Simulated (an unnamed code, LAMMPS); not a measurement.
**Molecular dynamics of Mg2+ TFSI- in gamma-butyrolactone at 330 K (110 atoms)**

Wanted: a short trajectory of Mg2+ TFSI- in gamma-butyrolactone at 330 K (110 atoms) with its pair distributions.

Main program and level: unnamed code; Kohn-Sham DFT, PBE+D4, PAW (set soft_2), plane waves.

Report form: the programs' logs are mostly left out.

## (1) Starting point

The cell holds 110 atoms: 4 N, 8 S, 24 O, 24 C, 24 F, 24 H and 2 Mg. Its edges and angles: a = 11.410 Å, b = 11.410 Å, c = 11.410 Å, α = 90.0°, β = 90.0°, γ = 90.0°. 4 gamma-butyrolactone, 2 Mg2+, 4 TFSI- placed at random, at 1.69 g/cm³; overlaps pushed apart, then 10 ps at 550 K with divalent ions of Li, Roberts, Chakravorty and Merz (J. Chem. Theory Comput. 9, 2733 (2013)); MMFF94 bonds, angles, torsions, charges and radii (Halgren, J. Comput. Chem. 17, 490 (1996)) in harmonic and 12-6 forms; charges of ions scaled by 0.8. Snapshot after 30 ps at 330 K and fixed volume.

What the set-up can't give: The network of contacts between molecules at the start is that of the classical potential that made the cell. The density was typed from a rule of thumb and may lie off the real one at this temperature. The Brillouin zone is sampled at Γ only, in a cell whose shortest periodic width is 11 Å.

## (2) The classical run that made the cell

A classical potential makes the cell.

This step: classical MD, divalent ions of Li, Roberts, Chakravorty and Merz (J. Chem. Theory Comput. 9, 2733 (2013)); MMFF94 bonds, angles, torsions, charges and radii (Halgren, J. Comput. Chem. 17, 490 (1996)) in harmonic and 12-6 forms; charges of ions scaled by 0.8 (LAMMPS 22 Jul 2025 - Update 4).

in.lmp

```
# Mg2+ TFSI- in gamma-butyrolactone
units real
atom_style full
boundary p p p
bond_style harmonic
angle_style harmonic
dihedral_style opls
improper_style harmonic
special_bonds lj 0 0 0.5 coul 0 0 0.75
read_data data.lmp
neigh_modify delay 0 every 1 check yes one 4000
comm_modify cutoff 12.0
timestep 0.5
thermo_style custom step time temp pe press density
thermo_modify norm yes
# push overlapping molecules apart
pair_style soft 2.6
pair_coeff * * 0.0
variable a equal ramp(1,60)
fix ad all adapt 1 pair soft a * * v_a
velocity all create 550 463149 mom yes dist gaussian
fix lim all nve/limit 0.03
fix lan all langevin 550 550 50 463150 zero yes
thermo 1000
run 3000 post no
unfix ad
pair_style lj/cut/coul/long 9.0
pair_modify mix arithmetic tail yes
pair_coeff 1 1 0.0721 3.5530   # N
pair_coeff 2 2 0.2681 3.4180   # S
pair_coeff 3 3 0.0763 3.0960   # O
pair_coeff 4 4 0.0678 3.3680   # C
pair_coeff 5 5 0.0801 2.5590   # F
pair_coeff 6 6 0.0763 2.9870   # O
# [... 22 lines left out ...]
compute msd all msd com yes
thermo 7500
fix md all nvt temp 330 330 100
run 30000 post no
print "== T330: mean square displacement over the hold $(c_msd[4]:%.2f) A^2"
unfix md
uncompute msd
write_dump all custom T330.dump id type xs ys zs modify sort id
```

Launch:

```bash
$ lmp -in in.lmp -log none -nocite
```

The input also reads data.lmp (atoms, bonds and types; not printed here).

## (3) Single point at the start

The forces at the start show how far the geometry lies from a minimum of this functional.

input.yaml

```yaml
crystal:
  lattice:
    - [11.4098, 0.0, 0.0]
    - [0.0, 11.4098, 0.0]
    - [0.0, 0.0, 11.4098]
  atoms:
    - { symbol: "N", position: [0.81428, 0.62365, 0.16737] }
    - { symbol: S, position: [0.93011, 0.67543, 0.12589] }
    - { symbol: O, position: [0.00261, 0.59778, 0.05476] }
    - { symbol: O, position: [0.00644, 0.7283, 0.21562] }
    - { symbol: C, position: [0.89593, 0.7939, 0.03127] }
    - { symbol: F, position: [0.87565, 0.89501, 0.08301] }
    - { symbol: F, position: [0.79238, 0.76739, 0.97034] }
    - { symbol: F, position: [0.97532, 0.80738, 0.9454] }
    - { symbol: S, position: [0.76225, 0.7018, 0.26803] }
    - { symbol: O, position: [0.70994, 0.80878, 0.22767] }
    - { symbol: O, position: [0.84279, 0.71992, 0.36558] }
    - { symbol: C, position: [0.63455, 0.60476, 0.31339] }
    - { symbol: F, position: [0.6712, 0.49539, 0.34277] }
    - { symbol: F, position: [0.54947, 0.60631, 0.22485] }
    - { symbol: F, position: [0.5811, 0.64387, 0.41101] }
    - { symbol: "N", position: [0.34924, 0.84826, 0.20154] }
    - { symbol: S, position: [0.285, 0.81938, 0.31872] }
    - { symbol: O, position: [0.3028, 0.70111, 0.36823] }
    - { symbol: O, position: [0.16423, 0.85505, 0.32224] }
    - { symbol: C, position: [0.36326, 0.92324, 0.41628] }
    - { symbol: F, position: [0.47192, 0.93854, 0.37522] }
    - { symbol: F, position: [0.37193, 0.88576, 0.52889] }
    - { symbol: F, position: [0.31382, 0.03595, 0.42085] }
    - { symbol: S, position: [0.28235, 0.79677, 0.09461] }
    - { symbol: O, position: [0.19266, 0.87322, 0.05103] }
    - { symbol: O, position: [0.24467, 0.67217, 0.09624] }
    - { symbol: C, position: [0.40135, 0.80507, 0.98728] }
    - { symbol: F, position: [0.43301, 0.69407, 0.94156] }
    - { symbol: F, position: [0.50754, 0.84271, 0.03304] }
    - { symbol: F, position: [0.38065, 0.8762, 0.89804] }
    - { symbol: "N", position: [0.83544, 0.41182, 0.9476] }
    - { symbol: S, position: [0.94729, 0.34039, 0.91083] }
    - { symbol: O, position: [0.0512, 0.3899, 0.96455] }
    - { symbol: O, position: [0.95925, 0.31551, 0.7874] }
    - { symbol: C, position: [0.926, 0.20027, 0.9765] }
    - { symbol: F, position: [0.02715, 0.13883, 0.96697] }
    - { symbol: F, position: [0.84415, 0.13124, 0.91168] }
    - { symbol: F, position: [0.89958, 0.20874, 0.09517] }
    - { symbol: S, position: [0.7161, 0.36922, 0.89179] }
    - { symbol: O, position: [0.66025, 0.26972, 0.94833] }
    - { symbol: O, position: [0.70884, 0.37232, 0.76195] }
    - { symbol: C, position: [0.63414, 0.49758, 0.91907] }
    - { symbol: F, position: [0.68571, 0.59827, 0.87638] }
    - { symbol: F, position: [0.61153, 0.51048, 0.03734] }
    - { symbol: F, position: [0.52406, 0.49254, 0.87413] }
    - { symbol: "N", position: [0.10472, 0.5435, 0.64581] }
    - { symbol: S, position: [0.10161, 0.65003, 0.73493] }
    - { symbol: O, position: [0.12762, 0.61749, 0.85685] }
    - { symbol: O, position: [0.00487, 0.73527, 0.72617] }
    - { symbol: C, position: [0.2301, 0.72456, 0.67435] }
    - { symbol: F, position: [0.26317, 0.81677, 0.73936] }
    - { symbol: F, position: [0.21665, 0.77412, 0.5689] }
    - { symbol: F, position: [0.31552, 0.64436, 0.65939] }
    - { symbol: S, position: [0.02087, 0.56588, 0.53996] }
    - { symbol: O, position: [0.02137, 0.46732, 0.46159] }
    - { symbol: O, position: [0.04006, 0.68084, 0.48618] }
    - { symbol: C, position: [0.87161, 0.56591, 0.60503] }
    - { symbol: F, position: [0.82106, 0.66988, 0.60412] }
    - { symbol: F, position: [0.87036, 0.53372, 0.72384] }
    - { symbol: F, position: [0.79724, 0.48584, 0.5489] }
    - { symbol: O, position: [0.17957, 0.43953, 0.17012] }
    - { symbol: C, position: [0.2423, 0.4079, 0.25118] }
    - { symbol: C, position: [0.22106, 0.29971, 0.32056] }
    - { symbol: C, position: [0.33059, 0.28834, 0.38662] }
    - { symbol: C, position: [0.36722, 0.41763, 0.40103] }
    - { symbol: O, position: [0.33378, 0.4666, 0.29369] }
    - { symbol: H, position: [0.19931, 0.22073, 0.26804] }
    - { symbol: H, position: [0.14907, 0.30507, 0.3924] }
    - { symbol: H, position: [0.38645, 0.2447, 0.32204] }
    - { symbol: H, position: [0.32276, 0.23198, 0.46656] }
    - { symbol: H, position: [0.32275, 0.44965, 0.47629] }
    - { symbol: H, position: [0.46726, 0.41521, 0.40195] }
    - { symbol: O, position: [0.95628, 0.90099, 0.52078] }
    - { symbol: C, position: [0.87527, 0.92218, 0.58545] }
    - { symbol: C, position: [0.88022, 0.97727, 0.70072] }
    - { symbol: C, position: [0.76745, 0.93605, 0.74521] }
    - { symbol: C, position: [0.68704, 0.95856, 0.63995] }
    - { symbol: O, position: [0.76437, 0.91634, 0.54721] }
    [... 26 atom lines left out ...]
    - { symbol: H, position: [0.71598, 0.21091, 0.40191] }
    - { symbol: H, position: [0.73367, 0.26191, 0.24642] }
    - { symbol: H, position: [0.91907, 0.31548, 0.30109] }
    - { symbol: H, position: [0.89919, 0.26817, 0.44259] }
    - { symbol: Mg, position: [0.15612, 0.53788, 0.02501] }
    - { symbol: Mg, position: [0.001, 0.8125, 0.36965] }
kpoints:
  mp_grid: { grid: [1, 1, 1] }
hamiltonian:
  xc: pbe
  dispersion: d4
scf:
  occupations: { method: fixed }
output:
  forces: true
```

Launch:

```bash
$ dft run input.yaml --threads 4 --pin off --max-ram 8192MiB --backend cpu --events-out ev --progress --plain --runs-dir out
```

Elapsed: 12 s, on 4 threads of Arm Neoverse V2, shared host; peak memory 1.7 GiB.

The run gave:

```yaml
free_energy: -51997.0331 eV
free_energy_per_atom: -472.7003 eV/atom
scf_cycles: 11
r_m_s_force_component: 1.12 eV/Å
longest_force: 4.775 eV/Å
fermi_energy: 0.168 eV
```

The r.m.s. force component of 1.1 eV/Å sets the starting point.

Neighbours are counted within 1.85 Å (C-C), 1.62 Å (C-F), 1.34 Å (C-H), 1.73 Å (C-O), 2.21 Å (C-S), 1.88 Å (O-S), 2.58 Å (O-Mg), 1.98 Å (S-N).

Length of the force by element and coordination:

```
element  coordination  atoms  mean length of the force (eV/Å)  spread  least   most
      C           all     24                             2.59    1.10  0.682   4.78
      C             3      4                             1.46   0.516  0.682   2.13
      C             4     20                             2.82    1.04   1.30   4.78
      F           all     24                             1.35   0.604  0.291   2.62
      H           all     24                            0.920   0.443  0.242   1.86
     Mg           all      2                            0.624   0.129  0.495  0.753
      N           all      4                             1.03   0.266  0.708   1.44
      O           all     24                             1.40   0.729  0.482   3.19
      O             1      8                             1.09   0.599  0.482   2.13
      O             2     16                             1.55   0.740  0.654   3.19
      S           all      8                             3.08   0.880   1.71   4.33
```

## (4) Dynamics started at 330 K

A Nosé–Hoover thermostat steers the temperature while disturbing the dynamics little. The time step is 0.5 fs, short enough for the stretching of bonds to hydrogen.

input.yaml: that of step 3 with these lines changed.

```diff
@@ -16 +16,8 @@
   forces: true
+md:
+  timestep: 0.5
+  n_steps: 300
+  ensemble: nvt_nose_hoover
+  temperature: 330
+  initial_velocities: maxwell_boltzmann
+  seed: 5953
```

Run time: 38 min. Hardware: 4 threads; peak memory 1.9 GiB.

The program notes that it switched symmetry off.

The trajectory, sampled:

```csv
time (fs),T (K),potential (meV/atom),conserved (meV/atom)
0.0,330,0.0,0.00
10.0,407,-9.9,0.00
20.0,410,-10.6,0.01
30.0,420,-12.4,0.00
40.0,424,-13.7,-0.01
50.0,441,-17.3,-0.02
60.0,438,-18.3,0.00
70.0,383,-12.9,0.02
80.0,423,-19.6,-0.01
90.0,409,-19.4,-0.03
100.0,381,-17.0,-0.02
110.0,404,-21.1,-0.01
120.0,399,-21.4,0.00
130.0,341,-14.8,0.00
140.0,383,-21.1,-0.03
150.0,376,-20.9,-0.03
```

Mean square displacement from the first frame to the last: N 0.16 Å², S 0.14 Å², O 0.28 Å², C 0.22 Å², F 0.34 Å², H 0.58 Å², Mg 0.062 Å².

Mean square displacement against time lag:

```
time lag (fs)   C (Å²)   F (Å²)  H (Å²)  Mg (Å²)   N (Å²)   O (Å²)   S (Å²)
          0.5   2.1e-5   1.4e-5  2.0e-4   7.5e-6   2.3e-5   1.7e-5   1.0e-5
          6.5  0.00312  0.00231  0.0238  0.00126  0.00371  0.00266  0.00161
          9.5  0.00584  0.00476  0.0384  0.00266  0.00738  0.00539  0.00317
         16.0   0.0111   0.0121  0.0605  0.00730   0.0168   0.0132  0.00719
         22.0   0.0136   0.0206  0.0577   0.0133   0.0252   0.0217   0.0109
         28.0   0.0159   0.0302  0.0699   0.0205   0.0334   0.0317   0.0147
         31.5   0.0182   0.0361  0.0835   0.0252   0.0387   0.0383   0.0171
         37.5   0.0243   0.0468   0.115   0.0333   0.0492   0.0507   0.0215
         43.5   0.0313   0.0577   0.134   0.0411   0.0605   0.0638   0.0262
         47.0   0.0353   0.0642   0.146   0.0453   0.0667   0.0716   0.0292
         53.0   0.0417   0.0756   0.173   0.0519   0.0758   0.0852   0.0353
         59.0   0.0488   0.0881   0.211   0.0574   0.0843   0.0996   0.0424
         65.5   0.0582    0.103   0.243   0.0621   0.0950    0.116   0.0508
         68.5   0.0630    0.110   0.257   0.0638    0.101    0.124   0.0546
         75.0   0.0732    0.127   0.287   0.0665    0.114    0.140   0.0629
```

The drift taken off is the plain mean over atoms, not the centre of mass, so with hydrogen in the cell the heavy atoms' values at short lags are too large.

Over the second half of 150 fs the temperature averages 386 K, falling from about 412 to 366 K (means over the first and last quarter of that half). The conserved energy stays within 0.071 meV/atom, peak to peak. From first frame to last H has the largest mean square displacement, 0.58 Å² at the end; the farthest move is 1.30 Å. The mean temperature of 386 K lies well off the 330 K of the input, so the thermostat hasn't yet brought the run to equilibrium. The run spans 0.15 ps, too short for its means to be equilibrium values.

## (5) Local order late in the run

The g(r) is a mean over the second half; what follows it is taken at the last frame.

Bonds before and after, by the cutoffs listed below:

```csv
pair,bonds before,bonds after,mean before (Å),mean after (Å),spread before (Å),spread after (Å)
C-C,12,12,1.500,1.506,0.035,0.035
C-F,24,24,1.368,1.336,0.032,0.032
C-H,24,24,1.102,1.097,0.026,0.020
C-O,12,12,1.331,1.341,0.085,0.102
C-S,8,8,1.825,1.898,0.045,0.059
O-S,16,16,1.458,1.453,0.017,0.023
O-Mg,12,12,2.032,2.147,0.077,0.143
S-N,8,8,1.563,1.608,0.018,0.046
```

Density 1.69 g/cm³, 13.50 Å³ an atom.

Mean of 14 frames. Pair distribution functions g(r), in bins of 0.2 Å:

| r (Å) | total | C-C | C-F | C-H | C-O | C-S | C-N |
| --- | --- | --- | --- | --- | --- | --- | --- |
| 1.00 | 1.06 | 0.00 | 0.00 | 11.15 | 0.00 | 0.00 | 0.00 |
| 1.20 | 1.33 | 0.00 | 1.67 | 9.25 | 2.97 | 0.00 | 0.00 |
| 1.40 | 2.32 | 3.60 | 12.02 | 0.00 | 3.60 | 0.00 | 0.00 |
| 1.60 | 0.79 | 6.98 | 0.00 | 0.00 | 0.38 | 0.00 | 0.00 |
| 1.80 | 0.42 | 0.00 | 0.00 | 0.00 | 0.00 | 3.06 | 0.00 |
| 2.00 | 0.59 | 0.00 | 0.00 | 1.30 | 0.00 | 3.71 | 0.00 |
| 2.20 | 1.49 | 0.80 | 0.00 | 6.65 | 0.09 | 0.00 | 0.00 |
| 2.40 | 0.87 | 3.50 | 0.00 | 0.66 | 1.94 | 0.00 | 0.00 |
| 2.60 | 0.97 | 0.09 | 0.03 | 0.00 | 1.52 | 0.00 | 3.00 |
| 2.80 | 0.98 | 0.00 | 0.18 | 0.36 | 0.88 | 0.00 | 2.91 |
| 3.00 | 1.00 | 0.00 | 0.51 | 1.64 | 0.34 | 0.00 | 0.70 |
| 3.20 | 0.92 | 0.00 | 0.92 | 1.58 | 0.57 | 0.00 | 0.00 |
| 3.40 | 0.78 | 0.11 | 1.02 | 0.95 | 0.90 | 0.30 | 0.07 |
| 3.60 | 0.78 | 0.11 | 0.79 | 0.66 | 1.40 | 0.44 | 0.38 |
| 3.80 | 0.89 | 0.25 | 0.85 | 0.71 | 0.85 | 0.09 | 0.21 |
| 4.00 | 0.87 | 0.51 | 0.59 | 0.55 | 1.15 | 0.81 | 0.25 |
| 4.20 | 0.94 | 1.73 | 0.97 | 0.71 | 0.82 | 1.44 | 0.55 |
| 4.40 | 0.89 | 0.86 | 1.08 | 0.93 | 0.97 | 1.36 | 0.14 |
| 4.60 | 1.03 | 1.20 | 1.05 | 0.96 | 1.17 | 1.30 | 0.66 |
| 4.80 | 1.04 | 0.83 | 1.05 | 0.99 | 0.89 | 1.53 | 0.63 |
| 5.00 | 0.98 | 0.95 | 0.88 | 0.95 | 0.83 | 1.23 | 1.31 |
| 5.20 | 1.10 | 1.54 | 1.46 | 0.85 | 0.98 | 0.41 | 2.08 |
| 5.40 | 1.03 | 0.92 | 1.14 | 0.84 | 0.96 | 0.67 | 1.41 |
| 5.60 | 1.08 | 1.28 | 0.96 | 0.93 | 1.06 | 1.44 | 1.25 |

Bonds by pair of elements; cutoffs follow the first minimum of g(r), held within bounds set by covalent radii, and pairs that aren't listed don't count as bonded:

| pair A-B | cutoff (Å) | bonds | mean length (Å) | spread (Å) | shortest (Å) | B about A | A about B |
| --- | --- | --- | --- | --- | --- | --- | --- |
| C-C | 1.85 | 12 | 1.51 | 0.035 | 1.45 | 1 | 1 |
| C-F | 1.62 | 24 | 1.34 | 0.032 | 1.27 | 1 | 1 |
| C-H | 1.34 | 24 | 1.10 | 0.02 | 1.04 | 1 | 1 |
| C-O | 1.73 | 12 | 1.34 | 0.102 | 1.22 | 0.5 | 0.5 |
| C-S | 2.21 | 8 | 1.90 | 0.059 | 1.82 | 0.333 | 1 |
| O-S | 1.93 | 16 | 1.45 | 0.023 | 1.42 | 0.667 | 2 |
| O-Mg | 2.75 | 12 | 2.15 | 0.143 | 1.96 | 0.5 | 6 |
| S-N | 2.12 | 8 | 1.61 | 0.046 | 1.53 | 1 | 2 |

How many atoms have how many bonded neighbours:

| element | mean | 1 | 2 | 3 | 4 | 6 |
| --- | --- | --- | --- | --- | --- | --- |
| C | 3.83 | 0 | 0 | 4 | 20 | 0 |
| F | 1 | 24 | 0 | 0 | 0 | 0 |
| H | 1 | 24 | 0 | 0 | 0 | 0 |
| Mg | 6 | 0 | 0 | 0 | 0 | 2 |
| N | 2 | 0 | 4 | 0 | 0 | 0 |
| O | 1.67 | 8 | 16 | 0 | 0 | 0 |
| S | 4 | 0 | 0 | 0 | 8 | 0 |

Bond angles, per cent of each kind in bins of 5°:

```
angle (°)  C-C-H  O-Mg-O  F-C-S  F-C-F  C-S-O
    75–80    0.0     6.7    0.0    0.0    0.0
    80–85    0.0    20.0    0.0    0.0    0.0
    85–90    0.0     6.7    0.0    0.0    0.0
    90–95    0.0    30.0    0.0    0.0    6.2
   95–100    0.0    13.3    0.0    0.0    0.0
  100–105   10.0     3.3   16.7   12.5   56.2
  105–110   27.5     0.0   29.2   62.5   31.2
  110–115   35.0     0.0   41.7   25.0    6.2
  115–120   22.5     0.0   12.5    0.0    0.0
  120–125    5.0     0.0    0.0    0.0    0.0
  125–130    0.0     0.0    0.0    0.0    0.0
  130–135    0.0     0.0    0.0    0.0    0.0
  135–140    0.0     0.0    0.0    0.0    0.0
  140–145    0.0     0.0    0.0    0.0    0.0
  145–150    0.0     0.0    0.0    0.0    0.0
  150–155    0.0     0.0    0.0    0.0    0.0
  155–160    0.0     3.3    0.0    0.0    0.0
  160–165    0.0     0.0    0.0    0.0    0.0
  165–170    0.0     6.7    0.0    0.0    0.0
  170–175    0.0     3.3    0.0    0.0    0.0
  175–180    0.0     6.7    0.0    0.0    0.0
```

Bond angles (no mean is given where the spread exceeds 20°):

```
 angle  count  mean (°)  spread (°)
 C-C-H     40       112         5.2
O-Mg-O     30         -           -
 F-C-S     24       110         4.1
 F-C-F     24       109           3
 C-S-O     16       104         4.2
```

Bond length by coordination (bonds to H left out):

```csv
element,coordination,atoms,mean bond length (Å)
C,3,4,1.36
C,4,20,1.49
O,1,8,1.45
O,2,16,1.67
```

Rings of the network by King's shortest-path rule, up to 12 atoms, one path for each pair of neighbours; H, halogens, alkali and alkaline-earth atoms are left out, and the last column divides by all other atoms, bonded or not:

```
ring size (atoms)  rings  per network atom
                5      4             0.067
```

Counting bonds as in the table, 83 % of C atoms have 4, all F atoms have 1, all H atoms have 1 and all Mg atoms have 6 bonded neighbours. The C-C-H angle averages 112° with a spread of 5°. All rings counted have 5 atoms.

(Part 1 of 2 ends here.)

[Logs are printed without paths, hosts, clocks, repeated set-up lines and the standing remarks that a program may print on its own settings, such as how far it seeks lower states.]

[Hosts, paths, dates, database ids (printed as entryN), source tags and the programs' standing remarks are cut or masked in the printed files.]

[The MMFF94 radii named for the starting cell were scaled by 0.96; in molecules described by MMFF94, hydrogen bound to N, O or S took a small fixed 12-6 site in their place.]
